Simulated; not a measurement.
# Bi_Al in AlN (P6_3mc), charge +1, part 3 of 3

Aim: the structure, spin and electronic states of Bi_Al in AlN (P6_3mc) with charge +1. The model is a cell of 72 host atoms with 1 Al taken out and 1 Bi put in.

Plane-wave PAW DFT, r2SCAN; relaxation and single points of a defect supercell at fixed charge in a uniform background.

So far. Step 3 (Levels and charges at this geometry): Under r2SCAN at the first k-point of a 2×2×2 shifted mesh, the highest filled state is spin up, spread over 7 of 72 atoms, and the lowest empty one, 0.85 eV above it, is spin down, spread over 7 of 72 atoms.

## Step 4: One more run at this charge

Level of this step: plane-wave DFT, r2SCAN; single point of a charged defect supercell on the structure relaxed with r2SCAN, settings changed.

A result that moves with a numerical setting isn't converged in it, so settings are changed against the first run's last step.

Contents of qp1_M1.try0/input.yaml:

```yaml
crystal:
  lattice:
    - [9.32008818, 9.0e-08, 0.0]
    - [-4.66004417, 8.07143309, 0.0]
    - [0.0, 0.0, 9.95712071]
  atoms:
    - { symbol: Al, position: [0.22172587, 0.11023225, 0.24910666] }
    - { symbol: Al, position: [0.10472634, 0.2151384, 0.50043186] }
    - { symbol: "N", position: [0.22229678, 0.1117629, 0.44072338] }
    - { symbol: "N", position: [0.10959319, 0.21845553, 0.18875268] }
    - { symbol: Al, position: [0.22199186, 0.11057654, 0.74977673] }
    - { symbol: Al, position: [0.10907545, 0.21870919, 1.00016855] }
    - { symbol: "N", position: [0.22164074, 0.11056003, 0.93938368] }
    - { symbol: "N", position: [0.11187124, 0.22314142, 0.69056822] }
    - { symbol: Al, position: [0.21589349, 0.44108557, 0.23965931] }
    - { symbol: Al, position: [0.10432662, 0.55541848, 0.50012726] }
    - { symbol: "N", position: [0.19148859, 0.42870428, 0.42907434] }
    - { symbol: "N", position: [0.10958922, 0.5570717, 0.18883293] }
    - { symbol: Al, position: [0.21499517, 0.44064863, 0.76009463] }
    - { symbol: Al, position: [0.10904666, 0.55687472, 1.00020373] }
    - { symbol: "N", position: [0.21869846, 0.44284818, 0.9477587] }
    - { symbol: "N", position: [0.11189121, 0.55446397, 0.6902632] }
    - { symbol: Al, position: [0.22178863, 0.77790943, 0.24911765] }
    - { symbol: Al, position: [0.11106693, 0.88856529, 0.49939433] }
    - { symbol: "N", position: [0.22247912, 0.77718787, 0.4407428] }
    - { symbol: "N", position: [0.11114961, 0.88851907, 0.19055831] }
    - { symbol: Al, position: [0.22201013, 0.77763749, 0.74959886] }
    - { symbol: Al, position: [0.11095095, 0.8886767, 0.99964933] }
    - { symbol: "N", position: [0.22165381, 0.77800231, 0.93923871] }
    - { symbol: "N", position: [0.11118103, 0.88846388, 0.68931767] }
    - { symbol: Al, position: [0.55546977, 0.11111563, 0.24915164] }
    - { symbol: Al, position: [0.44389969, 0.21593402, 0.50020757] }
    - { symbol: "N", position: [0.55607818, 0.11194631, 0.43959214] }
    - { symbol: "N", position: [0.44260041, 0.21873215, 0.18889223] }
    - { symbol: Al, position: [0.55613716, 0.11133962, 0.74958826] }
    - { symbol: Al, position: [0.44280642, 0.21883719, 1.00024928] }
    - { symbol: "N", position: [0.55552942, 0.11132537, 0.93905266] }
    - { symbol: "N", position: [0.44506192, 0.22333311, 0.690357] }
    - { symbol: Al, position: [0.55821675, 0.44145809, 0.23997042] }
    - { symbol: Bi, position: [0.4435726, 0.55622604, 0.50146446] }
    - { symbol: "N", position: [0.5691491, 0.43050252, 0.42951925] }
    - { symbol: "N", position: [0.44436183, 0.55537693, 0.1940874] }
    - { symbol: Al, position: [0.55884611, 0.44079545, 0.75999797] }
    - { symbol: Al, position: [0.44422298, 0.5554362, 1.00002289] }
    - { symbol: "N", position: [0.55669126, 0.44294725, 0.94767027] }
    - { symbol: "N", position: [0.4443868, 0.55520737, 0.72358552] }
    - { symbol: Al, position: [0.55862673, 0.78384221, 0.23961427] }
    - { symbol: Al, position: [0.44426259, 0.89538686, 0.50013022] }
    - { symbol: "N", position: [0.57102703, 0.80834859, 0.42896595] }
    - { symbol: "N", position: [0.44264224, 0.8901622, 0.18881572] }
    - { symbol: Al, position: [0.5589974, 0.78465462, 0.76011901] }
    - { symbol: Al, position: [0.44279418, 0.89063046, 1.00019264] }
    - { symbol: "N", position: [0.5567988, 0.78094726, 0.94778399] }
    - { symbol: "N", position: [0.44518151, 0.88776958, 0.69027306] }
    - { symbol: Al, position: [0.88870519, 0.1109869, 0.24901553] }
    - { symbol: Al, position: [0.77751976, 0.22215701, 0.49912251] }
    - { symbol: "N", position: [0.88813651, 0.111613, 0.43956912] }
    - { symbol: "N", position: [0.77777151, 0.22191292, 0.19007334] }
    - { symbol: Al, position: [0.88834032, 0.11130134, 0.7497091] }
    - { symbol: Al, position: [0.77757185, 0.22209177, 0.99936153] }
    - { symbol: "N", position: [0.88837121, 0.11128308, 0.93911465] }
    - { symbol: "N", position: [0.7777964, 0.22186654, 0.68942388] }
    - { symbol: Al, position: [0.88860081, 0.44421601, 0.2491368] }
    - { symbol: Al, position: [0.78374276, 0.55574606, 0.50020137] }
    - { symbol: "N", position: [0.8877632, 0.44360076, 0.43958925] }
    - { symbol: "N", position: [0.78096038, 0.55704048, 0.18888754] }
    - { symbol: Al, position: [0.88831576, 0.44352444, 0.74958673] }
    - { symbol: Al, position: [0.78080449, 0.55683212, 1.00023665] }
    - { symbol: "N", position: [0.88833451, 0.44412815, 0.93904654] }
    - { symbol: "N", position: [0.77633443, 0.55460307, 0.69035963] }
    - { symbol: Al, position: [0.88942345, 0.7779212, 0.24910203] }
    - { symbol: Al, position: [0.78456586, 0.89501357, 0.50040886] }
    - { symbol: "N", position: [0.88785091, 0.77733956, 0.44071543] }
    - { symbol: "N", position: [0.78126986, 0.8901167, 0.18871928] }
    - { symbol: Al, position: [0.88905925, 0.77766203, 0.74976031] }
    - { symbol: Al, position: [0.78096666, 0.89058376, 1.00015625] }
    - { symbol: "N", position: [0.88906728, 0.77798092, 0.9393682] }
    - { symbol: "N", position: [0.77649347, 0.88779071, 0.69054813] }
  host:
    repeats: [3, 3, 2]
    atoms:
      - { symbol: Al, position: [0.66666667, 0.33333333, 0.49920451] }
      - { symbol: Al, position: [0.33333333, 0.66666667, 0.99920451] }
      - { symbol: "N", position: [0.66666667, 0.33333333, 0.88079549] }
      - { symbol: "N", position: [0.33333333, 0.66666667, 0.38079549] }
total_charge: 1
basis:
  ecutwfc: 500
  xc_grid: 2
hamiltonian:
  xc: r2scan
kpoints:
  mp_grid: { grid: [1, 1, 1], shift: [0.0, 0.0, 0.0] }
magnetization:
  spin_polarized: true
  initial_magnetization: 1
  spin_locking: { lock_magnetization: hard }
scf:
  occupations: { method: fixed }
  algorithm: density_mixing
  max_iter: 100
output:
  forces: true
  eigenvalues: true
  charged_corrections:
    epsilon: [4.48, 4.48, 4.71]
    static_epsilon: [8.13, 8.13, 9.66]
    defect_position: [0.444444, 0.555556, 0.499602]
accuracy: low
```

Command:

```
> dft run input.yaml --threads 4 --pin off --max-ram 7536MiB --backend cpu --events-out ev --progress --plain --runs-dir out
```

Numbers of over 12 decimals in the logs are rounded to 6 here.

Log:

```text
[...]
Crystal: 72 atoms, lattice volume = 749.039 Å³
Basis set: ecut = 500 eV, 18913 PW (Γ), exchange–correlation on 144×144×150 points (8 copies of the dense FFT grid, shifted against one another)
Bands: 222, of which v1, the nominal top of the filled ones, is band 150 counted from 1 (149 counted from 0)
Symmetry: 1 space group operations
[...]
k-points: 1
[...]
Starting moments: Σ|m| = 1 μB on 72 of 72 sites
[...]
SCF iter   1: F=—  HF=-45337.052524 eV  |F-HF|=—  |Δ(HF+E_count)|=         —  Δρ=7.08e-2 (↑7.08e-2 ↓7.08e-2)  dr2=1.86e2  dr2_τ=5.50e0  dr2_m=1.42e-1  M=1.000 μB ∫|m|=1.016 μB  β_m=1.20  ethr=3.10e-3  ⟨swp⟩=5.0  Hψ=1544  notcnv=0  defer=136
[...]
SCF iter  14: F=-45294.790963 eV  HF=-45294.790963 eV  |F-HF|=1.83e-9  |Δ(HF+E_count)|=   2.15e-8  Δρ=5.93e-7 (↑5.93e-7 ↓5.08e-7)  dr2=5.49e-9  dr2_τ=1.05e-10  dr2_m=1.40e-10  M=1.000 μB ∫|m|=1.251 μB  ethr=1.58e-11  ⟨swp⟩=3.0  Hψ=965  notcnv=0
SCF 1 converged in 14 iterations: F = -45294.790963 eV  dr2 = 5.49e-9
[...]
SCF converged after 14 iterations
Magnetization: 1.0000 μB (150.0000 up, 149.0000 down)
Absolute magnetization: 1.2494 μB (∫|ρ↑−ρ↓|, with the PAW one-centre terms)
[...]
Per-site moments (μB) at R_I (Å): [(0.000158027, 0.774452), (0.000122816, 0.763449), (-0.0013936, 0.775914), [... 69 left out ...]
Free energy (F): -45294.790963 eV
[...]
Internal energy: -45294.790963 eV  (E = F + TS)
E sigma→0 (E₀):  -45294.790963 eV
Fermi energy:    8.920546 (↑ 8.920546, ↓ 7.362058) eV
[...]
--- Forces (eV/Å), atoms counted from 1 ---
  atom   1  Al     0.01885595    -0.02974044    -0.09139804
  atom   2  Al    -0.15082024    -0.01465646    -0.14916462
  [... 8 atoms left out ...]
  atom  11  N      0.21039056     0.14448300     0.08440628
  [... 14 atoms left out ...]
  atom  26  Al     0.04791466    -0.01489841    -0.12456602
  [... 7 atoms left out ...]
  atom  34  Bi    -0.00918527     0.00874406    -0.09265194
  atom  35  N     -0.11176905     0.06519942     0.11497382
  atom  36  N     -0.04417258     0.02245095     0.09707817
  [... 3 atoms left out ...]
  atom  40  N     -0.02332596     0.01946257     0.08100195
  [... 1 atom left out ...]
  atom  42  Al     0.00184326     0.07607708    -0.13063130
  atom  43  N     -0.01731660    -0.25656870     0.09481828
  [... 14 atoms left out ...]
  atom  58  Al     0.03416693    -0.03409558    -0.12395150
  [... 7 atoms left out ...]
  atom  66  Al    -0.06464295     0.13459163    -0.15060917
  [... 6 atoms left out ...]
  max |Σ_I F_I| component: 4.75e-2 eV/Å
[...]
--- Band table (eV) ---
[...]
```

Run time: 31 s. Hardware: 4 threads of Arm Neoverse V1, shared host; peak memory 1.8 GiB.

The run converged with other settings, drawn as a test and not checked for convergence; the results below rest on the first set.

What was changed: scf.algorithm = "density_mixing", accuracy = "low" and kpoints.mp_grid.shift = [0.0, 0.0, 0.0] (was [0.25, 0.25, 0.25]).

Its energy stands 4.075 eV above that of the sound run.

From the caveats of place-levels on the r2SCAN run of this state at a 2×2×2 shifted mesh, each cut to its opening words:

- charge +1 (1 μB): its displacements don't fall off away from the defect: farther atoms stand 0.021 Å off the host's places
- charge +1 (1 μB): flagged: stability check not made

## Step 5: Outcome

| Property | Result |
| --- | --- |
| charge | +1 |
| total moment | 1.00 μB, locked in the input |
| energy gained in the first finished relaxation of this state as set up | 6.38 eV, from the randomly displaced start |
| largest displacement from the ideal sites | 0.33 Å |
| neighbours of Bi34 | N 2.15, N 2.16, N 2.16, N 2.21, N 3.06, Al 3.16, Al 3.16, Al 3.17, Al 3.17, Al 3.17, Al 3.17, Al 3.17, Al 3.17, Al 3.18 Å |
| correction by place-levels, image charge and alignment (r2SCAN) | 0.66 eV |
| move of Bi34 off its site | 0.02 Å |
| highest filled state at the first k-point | spin up, spread over 7 of 72 atoms |
| lowest empty state at the first k-point | 0.85 eV above it, spin down, spread over 7 of 72 atoms |
| largest moment in an atom's sphere | 0.19 μB on N40 |
| largest contact hyperfine coupling | 18452 MHz (209Bi, Bi34) |

In words: At charge +1 the cell relaxes by 6.38 eV from its start (a figure that depends in part on that start) in its first finished relaxation; after the last one (r2SCAN) atoms stand up to 0.33 Å from the ideal sites; at the first k-point the highest filled state is spread over 7 of 72 atoms and the lowest empty one lies 0.85 eV above it. place-levels (r2SCAN) holds charge +1 at 1 μB, and puts (+1/0) at 2.07 eV above the valence top, with a gap of 4.88 eV. The energy fell by 6.383 eV from the randomly displaced start; against the sites as typed, N40 ends farthest off, by 0.33 Å, once the mean shift is taken out. Against a neutral run at the same places, place-levels reads the difference in charge as narrow (1.08 Å where it is widest against the cell, wide from 1.40 Å); the carrier so read can be that of either run. Limits: r2SCAN makes the gap too small and tends to spread out bound carriers; spin–orbit coupling, which can matter with heavy atoms, is left out.

[Logs are printed without paths, hosts, clocks, repeated set-up lines and the standing remarks that a program may print on its own settings, such as how far it seeks lower states.]

[Hosts, paths, dates, database ids (printed as entryN), source tags and the programs' standing remarks are cut or masked in the printed files.]

[A defect's name tells the site on which it was built; relaxed atoms can leave that site.]

[For some hosts the program warned that the k-mesh of the response run may be too coarse for force constants and the static dielectric constant; such warnings are not shown here.]
